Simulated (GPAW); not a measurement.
## Li3SI (model structure): what the settings do to the optical spectrum

How far do the settings move the optical read-outs of Li3SI (model structure)? The structure is a model built here, which may or may not match a known phase. It was built so: All Br replaced by I and O replaced by S in the Pm-3m structure of Li3BrO. The cell given below was relaxed beforehand with the unnamed code.

Program: GPAW 26.7.0. Level of theory: DFT, LDA, plane-wave PAW (GPAW data sets), scalar-relativistic, RPA, optical limit. Results are calculated unless marked as measured.

### Step 1. The structure

The structure is cubic, space group Pm-3m (No. 221). The conventional cell has a = 4.609 Å, b = 4.609 Å, c = 4.609 Å, α = 90.00°, β = 90.00°, γ = 90.00°. Nearest to I lie 12 Li at 3.26 Å. S has 6 Li at 2.30 Å nearest. Nearest to Li lie 2 S at 2.30 Å and 4 I at 3.26 Å and 8 Li at 3.26 Å. All Br replaced by I and O replaced by S in the Pm-3m structure of Li3BrO. Farther neighbours and most contacts between anions are not listed.

As a file:

```
I S Li
1.0
     4.60899    0.00000    0.00000
     0.00000    4.60899    0.00000
     0.00000    0.00000    4.60899
I S Li
1 1 3
Direct
  0.50000 0.50000 0.50000
  0.00000 0.00000 0.00000
  0.00000 0.00000 0.50000
  0.00000 0.50000 0.00000
  0.50000 0.00000 0.00000
```

### Step 2. Ground state

First the ground state: is it a metal or has it a gap?

This step: DFT, LDA, plane-wave PAW (GPAW data sets), scalar-relativistic, ground state (GPAW 26.7.0).

gs.py

```python
from ase import Atoms
from ase.dft.bandgap import bandgap
from gpaw import GPAW, PW, FermiDirac

atoms = Atoms(['I', 'S', 'Li', 'Li', 'Li'],
              cell=[[4.60898927, 0.00000000, 0.00000000],
                    [0.00000000, 4.60898927, 0.00000000],
                    [0.00000000, 0.00000000, 4.60898927]],
              scaled_positions=[[0.50000000, 0.50000000, 0.50000000],
                                [1.00000000, 0.00000000, 0.00000000],
                                [1.00000000, 0.00000000, 0.50000000],
                                [1.00000000, 0.50000000, 0.00000000],
                                [0.50000000, 0.00000000, 0.00000000]],
              pbc=[True, True, True])
atoms.calc = GPAW(mode=PW(500), xc='LDA', kpts={'size': (5, 5, 5), 'gamma': True},
                  occupations=FermiDirac(0.05), maxiter=150, txt='gs.txt')
print('energy (eV)', atoms.get_potential_energy())
print('Fermi level (eV)', atoms.calc.get_fermi_level())
print('valence electrons', atoms.calc.get_number_of_electrons())
print('gap (eV)', bandgap(atoms.calc, output=None)[0])
print('direct gap (eV)', bandgap(atoms.calc, direct=True, output=None)[0])
atoms.calc.write('gs.gpw')
```

Run with:

```sh
> OMP_NUM_THREADS=1 python gs.py
```

Numbers of over 12 decimals in the logs are rounded to 6 here.

The log of the run:

```text
__  _  _
 | _ |_)|_||  |
 |__||  | ||/\| - 26.7.0

Versions:
  Python: 3.12.14
  ASE:    3.29.0
  Numpy:  2.5.5
  Scipy:  1.18.1
  Libxc:  7.0.0

Input parameters:
  mode=PW(ecut=500.0),
  kpts=MonkhorstPack(size=(5, 5, 5), gamma=True),
  maxiter=150,
  occupations=Occupations(name='fermi-dirac', width=0.05, fixmagmom=False),
  xc=XC(name='LDA')

Diagonalizing LCAO Hamiltonian
Converting LCAO to pw mode
[...]
|          1 |        -8.364 |     2.000 |
|          2 |        -0.483 |     2.000 |
[...]
|         12 |        11.899 |     0.000 |
|         13 |        11.899 |     0.000 |

Gap: 3.539 eV
Transition (v -> c):
  (s=0, k=7, n=7, [0.40, 0.40, 0.00]) -> (s=0, k=7, n=8, [0.40, 0.40, 0.00])
No difference between direct/indirect transitions

--- standard output ---
energy (eV) -19.081159
Fermi level (eV) 3.862946
valence electrons 16.0
gap (eV) 3.538729
direct gap (eV) 3.538729
[key lines of the parts left out:]
Converged in 8 steps
Free energy:     -19.081159
dipole moment: (-20.038691, -20.038691, -20.038691)  # |e|*Ang
```

It took 7.6 s on 1 thread of Intel Xeon Platinum 8259CL at 2.50GHz (Skylake/Cascade Lake), shared host; peak memory 0.15 GiB.

Read-outs, printed or worked out from the files:

```
energy                 : -19.08 eV
Fermi energy           : 3.863 eV
gap on the k-mesh      : 3.539 eV
direct gap on the mesh : 3.539 eV
electrons              : 16
```

There is a gap, 3.54 eV on this mesh (points off the mesh can give less), so no carriers' term is needed.

### Step 3. Bands for the response

The response needs many more empty bands than the density does.

This step: DFT, LDA, plane-wave PAW (GPAW data sets), scalar-relativistic, bands at fixed density (GPAW 26.7.0).

nscf.py

```python
from ase.dft.bandgap import bandgap
from gpaw import GPAW, FermiDirac

calc = GPAW('gs.gpw').fixed_density(kpts={'size': (6, 6, 6), 'gamma': True}, nbands=38, convergence={'bands': 32},
                                    occupations=FermiDirac(0.001), txt='nscf.txt')
print('gap (eV)', bandgap(calc, output=None)[0])
print('direct gap (eV)', bandgap(calc, direct=True, output=None)[0])
calc.write('full.gpw', mode='all')
```

Run with:

```sh
> OMP_NUM_THREADS=1 python nscf.py
```

The log of the run:

```text
Diagonalizing LCAO Hamiltonian
Converting LCAO to pw mode
convergence criteria:
- Maximum integral of absolute [eigenst]ate change: 4e-08 eV^2 / valence electron
maximum number of iterations: 150

SCF iterations
|iter     |      energy | eigst |  dens |
|iter:   1||             | +2.90 |       |
|iter:   2||             | +1.45 |       |
|iter:   3||             | +0.33 |       |
[...]
|iter:  11||             | -6.92 |       |
|iter:  12||             | -7.35 |       |
|iter:  13||             | -7.74c|       |
SCF steps: 13
  __  _  _
 | _ |_)|_||  |
 |__||  | ||/\| - 26.7.0

Versions:
  Python: 3.12.14
  ASE:    3.29.0
  Numpy:  2.5.5
  Scipy:  1.18.1
  Libxc:  7.0.0

Input parameters:
  mode=PW(ecut=500.0),
  convergence={'bands': 32},
  gpts=array([24, 24, 24]),
  kpts=MonkhorstPack(size=(6, 6, 6), gamma=True),
  maxiter=150,
  nbands=38,
  occupations=Occupations(name='fermi-dirac', width=0.001, fixmagmom=False),
  parallel={},
  xc=XC(name='LDA')

--- standard output ---
gap (eV) 3.222722
direct gap (eV) 3.222722
```

Run time: 36 s. Hardware: 1 thread; peak memory 0.2 GiB.

Numbers from this step:

| Quantity | Value |
| --- | --- |
| gap on the k-mesh | 3.223 eV |
| direct gap on the mesh | 3.223 eV |

### Step 4. Dielectric function, RPA

Local fields let the induced charge screen the field inside the cell, which as a rule lowers ε, most along directions where the density is uneven.

This step: DFT, LDA, plane-wave PAW (GPAW data sets), scalar-relativistic, RPA, optical limit (GPAW 26.7.0).

df.py

```python
from gpaw.response.df import DielectricFunction

df = DielectricFunction('full.gpw', frequencies={'type': 'nonlinear', 'domega0': 0.03, 'omega2': 8},
                        ecut=80,
                        eta=0.05,
                        nbands=32,
                        txt='df.txt')
for direction in ['x']:
    df.get_dielectric_function(xc='RPA', direction=direction, filename=f'df_{direction}.csv')
```

Run with:

```sh
> OMP_NUM_THREADS=1 python df.py
```

The log of the run:

```text
Using integrator: PointIntegrator
NonLinearFrequencyDescriptor(from 0.000 to 32.111 eV, 403 points)
Nonperiodic BCs:  [False False False]
Using integrator: PointIntegrator
NonLinearFrequencyDescriptor(from 0.000 to 32.111 eV, 403 points)
Nonperiodic BCs:  [False False False]

Calculating chi0 body with:
    Ground state adapter containing:
    Number of spins: 1
    Number of kpoints: 216
    Number of irreducible kpoints: 20
    Number of completely occupied states: 8
    Number of partially occupied states: 8

    Linear response parametrization:
    q_c: [0.0, 0.0, 0.0]
[...]
Calculating chi0 optical extensions with:
    Ground state adapter containing:
    Number of spins: 1
    Number of kpoints: 216
    Number of irreducible kpoints: 20
    Number of completely occupied states: 8
    Number of partially occupied states: 8

    Linear response parametrization:
    Number of frequency points: 403
    Planewave cutoff: 80.0
    Number of bands: 32
    Number of planewaves: 171
    Broadening (eta): 0.05
Integrating chi0 head and wings.

Symmetries of q_c:
    Direct symmetries (Uq -> q): 48
    Indirect symmetries (TUq -> q): 0
In total 48 allowed symmetries.

20 groups of equivalent kpoints. 90.740741% reduction.

Integral kind: spectral function wings
```

Run time: 13 s. Hardware: 1 thread; peak memory 0.74 GiB.

This step gave:

| Quantity | Value |
| --- | --- |
| electronic dielectric constant ε∞, mean over x, y and z (by symmetry where fewer were run) | 4.138 |

The Im ε, E ∥ x has structure finer than the step of the table below, so its rows give means over 0.25 eV, whole bins alone (the curve runs from 0 to 15.0 eV). Peaks (eV: height): 4.934: 8.15, 5.173: 7.59, 5.367: 7.54, 5.816: 9.62, 6.441: 4.90, 6.930: 6.93, 7.729: 5.38.

Sum at mesh points, not converged in k; values under the direct gap are tails of Lorentzian lines. The Im ε, E ∥ x by photon energy; means over each step:

```csv
photon energy (eV),"Im ε, E ∥ x"
0.25,0.00217
0.50,0.00441
0.75,0.00677
1.00,0.00935
1.25,0.0122
1.50,0.0156
1.75,0.0196
2.00,0.0245
2.25,0.0311
2.50,0.0406
2.75,0.0575
3.00,0.129
3.25,0.523
3.50,0.190
3.75,0.674
4.00,1.99
4.25,1.85
4.50,3.45
4.75,6.45
5.00,6.95
5.25,6.74
5.50,6.76
5.75,8.06
6.00,5.99
6.25,4.18
6.50,4.69
6.75,4.04
7.00,5.84
7.25,3.63
7.50,3.63
7.75,4.27
8.00,3.33
8.25,2.31
8.50,2.34
8.75,2.02
9.00,2.35
9.25,2.85
9.50,2.32
9.75,2.25
10.00,2.84
10.25,1.52
10.50,1.76
10.75,1.51
11.00,2.17
11.25,1.43
11.50,1.49
11.75,1.47
12.00,1.22
12.25,1.35
12.50,1.04
12.75,1.46
13.00,1.02
13.25,1.22
13.50,0.699
13.75,0.863
14.00,0.959
14.25,1.25
14.50,0.884
14.75,0.556
```

### Step 5. Long-range kernel, α = 0.8 with scissors of 0.5 eV

A model kernel that shifts strength to the edge, as excitons do.

This step: DFT, LDA, plane-wave PAW (GPAW data sets), scalar-relativistic, linear-response TDDFT with the long-range kernel, α = 0.8, optical limit (GPAW 26.7.0).

Edit df.py of step 4 so:

```diff
@@ -6,4 +6,5 @@
                         nbands=32,
+                        eshift=0.5,
                         txt='df.txt')
 for direction in ['x']:
-    df.get_dielectric_function(xc='RPA', direction=direction, filename=f'df_{direction}.csv')
+    df.get_dielectric_function(xc='LR0.8', direction=direction, filename=f'df_{direction}.csv')
```

Run with:

```sh
> OMP_NUM_THREADS=1 python df.py
```

The log of the run:

```text
Using integrator: PointIntegrator
NonLinearFrequencyDescriptor(from 0.000 to 32.111 eV, 403 points)
Nonperiodic BCs:  [False False False]
Using integrator: PointIntegrator
NonLinearFrequencyDescriptor(from 0.000 to 32.111 eV, 403 points)
Nonperiodic BCs:  [False False False]

Calculating chi0 body with:
    Ground state adapter containing:
    Number of spins: 1
    Number of kpoints: 216
    Number of irreducible kpoints: 20
    Number of completely occupied states: 8
    Number of partially occupied states: 8

    Linear response parametrization:
    q_c: [0.0, 0.0, 0.0]
[...]
Calculating chi0 optical extensions with:
    Ground state adapter containing:
    Number of spins: 1
    Number of kpoints: 216
    Number of irreducible kpoints: 20
    Number of completely occupied states: 8
    Number of partially occupied states: 8

    Linear response parametrization:
    Number of frequency points: 403
    Planewave cutoff: 80.0
    Number of bands: 32
    Number of planewaves: 171
    Broadening (eta): 0.05
Integrating chi0 head and wings.

Symmetries of q_c:
    Direct symmetries (Uq -> q): 48
    Indirect symmetries (TUq -> q): 0
In total 48 allowed symmetries.

20 groups of equivalent kpoints. 90.740741% reduction.

Integral kind: spectral function wings
```

The job ended after 15 s (1 thread; peak memory 0.74 GiB).

Read-outs, printed or worked out from the files:

* electronic dielectric constant ε∞, mean over x, y and z (by symmetry where fewer were run): 4.636

The Im ε has structure finer than the step of the table below, so its rows give means over 0.5 eV, whole bins alone (the curve runs from 0 to 15.0 eV). Peaks (eV: height): base run 4.93: 8.15, 5.17: 7.59, 5.37: 7.54, 5.82: 9.62, 6.44: 4.90, 6.93: 6.93, 7.73: 5.38; long-range kernel, α = 0.8 with scissors of 0.5 eV 4.42: 7.10, 4.89: 13.1, 5.17: 17.1, 7.38: 6.60.

The runs together. Table of Im ε by photon energy; means over each step:

```
photon energy (eV)  base run  long-range kernel, α = 0.8 with scissors of 0.5 eV
               0.5   0.00442                                             0.00520
               1.0   0.00938                                              0.0110
               1.5    0.0156                                              0.0182
               2.0    0.0247                                              0.0281
               2.5    0.0414                                              0.0438
               3.0     0.238                                              0.0756
               3.5     0.280                                               0.480
               4.0      1.61                                               0.625
               4.5      3.69                                                4.24
               5.0      7.02                                                11.0
               5.5      6.77                                                10.1
               6.0      6.39                                                7.95
               6.5      4.29                                                5.04
               7.0      4.90                                                4.08
               7.5      3.85                                                4.31
               8.0      3.27                                                3.40
               8.5      2.27                                                2.54
               9.0      2.36                                                1.98
               9.5      2.34                                                2.22
              10.0      2.44                                                2.05
              10.5      1.62                                                2.05
              11.0      1.85                                                1.42
              11.5      1.52                                                1.62
              12.0      1.26                                                1.34
              12.5      1.20                                                1.11
              13.0      1.19                                                1.07
              13.5     0.840                                                1.03
              14.0      1.03                                               0.725
              14.5     0.900                                               0.936
```

ε∞ goes from 4.14 to 4.64, at about the same cost with the bands' step included (this step alone took 15 s, against 13 s). Kernel and scissors change together here, so their effects are mixed.

### Step 6. Local-field cutoff, 20 eV

The size of the dielectric matrix is changed.

This step: DFT, LDA, plane-wave PAW (GPAW data sets), scalar-relativistic, RPA, optical limit (GPAW 26.7.0).

df.py

```python
from gpaw.response.df import DielectricFunction

df = DielectricFunction('full.gpw', frequencies={'type': 'nonlinear', 'domega0': 0.03, 'omega2': 8},
                        ecut=20,
                        eta=0.05,
                        nbands=32,
                        txt='df.txt')
for direction in ['x']:
    df.get_dielectric_function(xc='RPA', direction=direction, filename=f'df_{direction}.csv')
```

Run with:

```sh
> OMP_NUM_THREADS=1 python df.py
```

The log of the run:

```text
Using integrator: PointIntegrator
NonLinearFrequencyDescriptor(from 0.000 to 32.111 eV, 403 points)
Nonperiodic BCs:  [False False False]
Using integrator: PointIntegrator
NonLinearFrequencyDescriptor(from 0.000 to 32.111 eV, 403 points)
Nonperiodic BCs:  [False False False]

Calculating chi0 body with:
    Ground state adapter containing:
    Number of spins: 1
    Number of kpoints: 216
    Number of irreducible kpoints: 20
    Number of completely occupied states: 8
    Number of partially occupied states: 8

    Linear response parametrization:
    q_c: [0.0, 0.0, 0.0]
[...]
Calculating chi0 optical extensions with:
    Ground state adapter containing:
    Number of spins: 1
    Number of kpoints: 216
    Number of irreducible kpoints: 20
    Number of completely occupied states: 8
    Number of partially occupied states: 8

    Linear response parametrization:
    Number of frequency points: 403
    Planewave cutoff: 20.0
    Number of bands: 32
    Number of planewaves: 19
    Broadening (eta): 0.05
Integrating chi0 head and wings.

Symmetries of q_c:
    Direct symmetries (Uq -> q): 48
    Indirect symmetries (TUq -> q): 0
In total 48 allowed symmetries.

20 groups of equivalent kpoints. 90.740741% reduction.

Integral kind: spectral function wings
```

Run time: 7.8 s. Hardware: 1 thread; peak memory 0.22 GiB.

This step gave:

| Quantity | Value |
| --- | --- |
| electronic dielectric constant ε∞, mean over x, y and z (by symmetry where fewer were run) | 4.188 |

The local-field cutoff is low, so local fields may not be converged.

The Im ε has structure finer than the step of the table below, so its rows give means over 0.5 eV, whole bins alone (the curve runs from 0 to 15.0 eV). Peaks (eV: height): base run 4.93: 8.15, 5.17: 7.59, 5.37: 7.54, 5.82: 9.62, 6.44: 4.90, 6.93: 6.93, 7.73: 5.38; local-field cutoff, 20 eV 4.42: 5.32, 4.75: 8.67, 4.93: 8.53, 5.17: 7.84, 5.37: 7.58, 5.82: 9.35, 6.93: 6.60.

The runs together. Im ε against photon energy; means over each step:

```csv
photon energy (eV),base run,"local-field cutoff, 20 eV"
0.5,0.00442,0.00461
1.0,0.00938,0.00979
1.5,0.0156,0.0164
2.0,0.0247,0.0260
2.5,0.0414,0.0439
3.0,0.238,0.256
3.5,0.280,0.307
4.0,1.61,1.81
4.5,3.69,4.32
5.0,7.02,7.37
5.5,6.77,6.95
6.0,6.39,5.99
6.5,4.29,4.09
7.0,4.90,4.62
7.5,3.85,3.63
8.0,3.27,3.01
8.5,2.27,2.32
9.0,2.36,2.54
9.5,2.34,2.57
10.0,2.44,2.49
10.5,1.62,1.59
11.0,1.85,1.83
11.5,1.52,1.53
12.0,1.26,1.32
12.5,1.20,1.16
13.0,1.19,1.12
13.5,0.840,0.803
14.0,1.03,0.984
14.5,0.900,0.862
```

ε∞ goes from 4.14 to 4.19, at about the same cost with the bands' step included (this step alone took 7.8 s, against 13 s).

(Part 1 of 2 ends here.)

[Machine, clock and banner lines and Python warnings are left out of the logs.]

[Logs are printed without paths, hosts, clocks, repeated set-up lines and the standing remarks that a program may print on its own settings, such as how far it seeks lower states.]

[Hosts, paths, dates, database ids (printed as entryN), source tags and the programs' standing remarks are cut or masked in the printed files.]
